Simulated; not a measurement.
# CdSe (Cadmoselite): the G0W0 gap against the k mesh

How dense a mesh does GW need for CdSe (Cadmoselite), and how does the time grow?

Main program and level: unnamed code; G0W0 on PBE, plane waves, PAW; PAW set soft_1.

Report form: the programs' logs are mostly left out.

The database entry behind the starting cell differs from later determinations by our own check (inner coordinate of an old entry), so it need not match the best structure at ambient conditions.

**1. The starting structure**

The structure is hexagonal, space group P6_3mc (No. 186). The conventional cell has a = 4.300 Å, b = 4.300 Å, c = 7.020 Å, α = 90.00°, β = 90.00°, γ = 120.00°. Cd has 4 Se at 2.61 to 2.70 Å nearest. Nearest to Se lie 4 Cd at 2.61 to 2.70 Å. Farther neighbours and most contacts between anions are not listed.

The cell and positions come from the Crystallography Open Database and are kept as given unless a step says otherwise.

**2. The 3×3×2 mesh**

Now the one-shot GW correction: screening in the RPA, then the self-energy of the levels asked for. This step takes PAW set soft_1 files.

File input.yaml:

```yaml
crystal:
  lattice:
    - [4.3, 0.0, 0.0]
    - [-2.15, 3.7239092363, 0.0]
    - [0.0, 0.0, 7.02]
  atoms:
    - { symbol: Cd, position: [0.3333333333, 0.6666666667, 0.0] }
    - { symbol: Cd, position: [0.6666666667, 0.3333333333, 0.5] }
    - { symbol: Se, position: [0.3333333333, 0.6666666667, 0.385] }
    - { symbol: Se, position: [0.6666666667, 0.3333333333, 0.885] }
kpoints:
  mp_grid: { grid: [3, 3, 2] }
hamiltonian:
  xc: pbe
  pseudopotentials: { kind: paw, paw: { folder: soft_1 } }
scf:
  occupations: { method: fixed }
gw:
  n_empty_bands: 255
  ecut_chi: 100
  qp_bands: [v2, c2]
  qp_kpoints: band_edges
  screening: { model: contour_deformation }
```

On the command line:

```console
$ dft run input.yaml --threads 3 --pin off --max-ram 92160MiB --backend cuda --events-out ev --progress --plain --runs-dir out --devices 1 --max-vram 13GiB
```

The job ended after 11 s (1 × NVIDIA H100 80GB HBM3 (shared by 6 runs) with 3 threads of AMD EPYC 7R13 (Zen 3), shared host; peak memory 1.2 GiB; 9.3 s of CPU time).

Numbers from this step:

```
bands summed                                 : 291
RPA ε∞ on this mesh (eigenvalues)            : 45.47, 48.53, 48.53
plane waves in the screening matrix          : 251
q-points in the mesh                         : 18
G0W0 gap on the mesh                         : 1.227 eV
k of the valence top                         : 0, 0, 0
k of the conduction bottom                   : 0, 0, 0
starting gap on the mesh                     : 0.6772 eV
Z at the valence top                         : 0.7179
Z at the conduction bottom                   : 0.7453
least direct G0W0 gap on the computed points : 1.227 eV
```

The gap on the mesh goes from 0.68 eV to 1.23 eV, a correction of +0.55 eV. Between the two edge states, bare exchange in place of the xc potential would open the gap by 6.74 eV, and correlation takes back 6.19 eV.

**3. The 6×6×2 mesh**

Only the mesh changes. It samples the long-range screening, which converges on its own terms.

Edit input.yaml of step 2 so:

```diff
@@ -11,3 +11,3 @@
 kpoints:
-  mp_grid: { grid: [3, 3, 2] }
+  mp_grid: { grid: [6, 6, 2] }
 hamiltonian:
```

Elapsed: 16 s, on 1 × NVIDIA H100 80GB HBM3 (shared by 6 runs) with 3 threads; peak memory 1.4 GiB; 22 s of CPU time.

Numbers from this step:

```yaml
bands_summed: 291
rpa_eps_infinity_on_this_mesh_eigenvalues: 15.62, 15.62, 15.88
plane_waves_in_the_screening_matrix: 251
q_points_in_the_mesh: 72
g0w0_gap_on_the_mesh: 1.319 eV
k_of_the_valence_top: 0, 0, 0
k_of_the_conduction_bottom: 0, 0, 0
starting_gap_on_the_mesh: 0.7020 eV
z_at_the_valence_top: 0.7254
z_at_the_conduction_bottom: 0.7567
least_direct_g0w0_gap_on_the_computed_points: 1.319 eV
```

Against the run with 3×3×2 mesh, 255 empty bands, screening to 100 eV, PAW set soft_1 files, the gap moves by +0.09 eV, while the start moved by +0.02 eV.

**4. The 6×6×4 mesh**

Edit input.yaml of step 3 so:

```diff
@@ -11,3 +11,3 @@
 kpoints:
-  mp_grid: { grid: [6, 6, 2] }
+  mp_grid: { grid: [6, 6, 4] }
 hamiltonian:
```

Elapsed: 46 s, on 1 × NVIDIA H100 80GB HBM3 (shared by 6 runs) with 3 threads; peak memory 1.6 GiB; 73 s of CPU time.

Numbers from this step:

```yaml
bands_summed: 291
rpa_eps_infinity_on_this_mesh_eigenvalues: 10.97, 11.31, 11.31
plane_waves_in_the_screening_matrix: 251
g0w0_gap_on_the_mesh: 1.367 eV
k_of_the_valence_top: 0, 0, 0
k_of_the_conduction_bottom: 0, 0, 0
starting_gap_on_the_mesh: 0.7010 eV
least_direct_g0w0_gap_on_the_computed_points: 1.367 eV
```

Against the run with 6×6×2 mesh, 255 empty bands, screening to 100 eV, PAW set soft_1 files, the gap moves by +0.05 eV.

**5. The 12×12×4 mesh**

Edit input.yaml of step 4 so:

```diff
@@ -11,3 +11,3 @@
 kpoints:
-  mp_grid: { grid: [6, 6, 4] }
+  mp_grid: { grid: [12, 12, 4] }
 hamiltonian:
```

Wall time 7.9 min (1 × NVIDIA H100 80GB HBM3 (shared by 6 runs) with 3 threads); peak memory 2.7 GiB.

This step gave:

```
bands summed                                 : 291
RPA ε∞ on this mesh (eigenvalues)            : 7.780, 7.780, 8.107
plane waves in the screening matrix          : 251
G0W0 gap on the mesh                         : 1.420 eV
k of the valence top                         : 0, 0, 0
k of the conduction bottom                   : 0, 0, 0
starting gap on the mesh                     : 0.7022 eV
least direct G0W0 gap on the computed points : 1.420 eV
```

Against the run with 6×6×4 mesh, 255 empty bands, screening to 100 eV, PAW set soft_1 files, the gap moves by +0.05 eV.

**6. The meshes together**

Times are wall times on 1 × NVIDIA H100 80GB HBM3 (shared by 6 runs) with 3 threads of AMD EPYC 7R13 (Zen 3), shared host, good to a factor of about two.

```csv
mesh,points,irreducible,start (eV),G0W0 (eV),shift (eV),RPA ε∞ (mean),time
3×3×2,18,6,0.677,1.227,+0.549,47.51,11 s
6×6×2,72,14,0.702,1.319,+0.617,15.71,16 s
6×6×4,144,21,0.701,1.367,+0.666,11.20,46 s
12×12×4,576,57,0.702,1.420,+0.718,7.89,7.9 min
```

**7. Outcome**

| Quantity | Value |
| --- | --- |
| 3×3×2 | 1.227 eV (shift +0.549) |
| 6×6×2 | 1.319 eV (shift +0.617) |
| 6×6×4 | 1.367 eV (shift +0.666) |
| 12×12×4 | 1.420 eV (shift +0.718) |
| settings | PBE start, 255 empty bands, 100 eV |

The shift is +0.55 eV on 3×3×2 and +0.72 eV on 12×12×4; the last step moves it by +0.052 eV. The RPA ε∞ (mean) ranges from 7.89 to 47.51 and ends at 7.89; the coarsest mesh overstates it. From 18 to 576 points the time grows 42-fold. Bands and cutoff are modest here, so the values stand off the basis limit. The many-body steps are scalar-relativistic: spin-orbit coupling is not in them.

[Paths, hosts, dates, memory and timing lines, banners, echoed tables and standing remarks are left out of the program output.]

[Logs are printed without paths, hosts, clocks, repeated set-up lines and the standing remarks that a program may print on its own settings, such as how far it seeks lower states.]

[Runs of the session that timed out or met a known fault of the program may be left out.]

[Cells called generated may have been cut or substituted from an entry of the Crystallography Open Database or the Materials Project.]

[Hosts, paths, dates, database ids (printed as entryN), source tags and the programs' standing remarks are cut or masked in the printed files.]
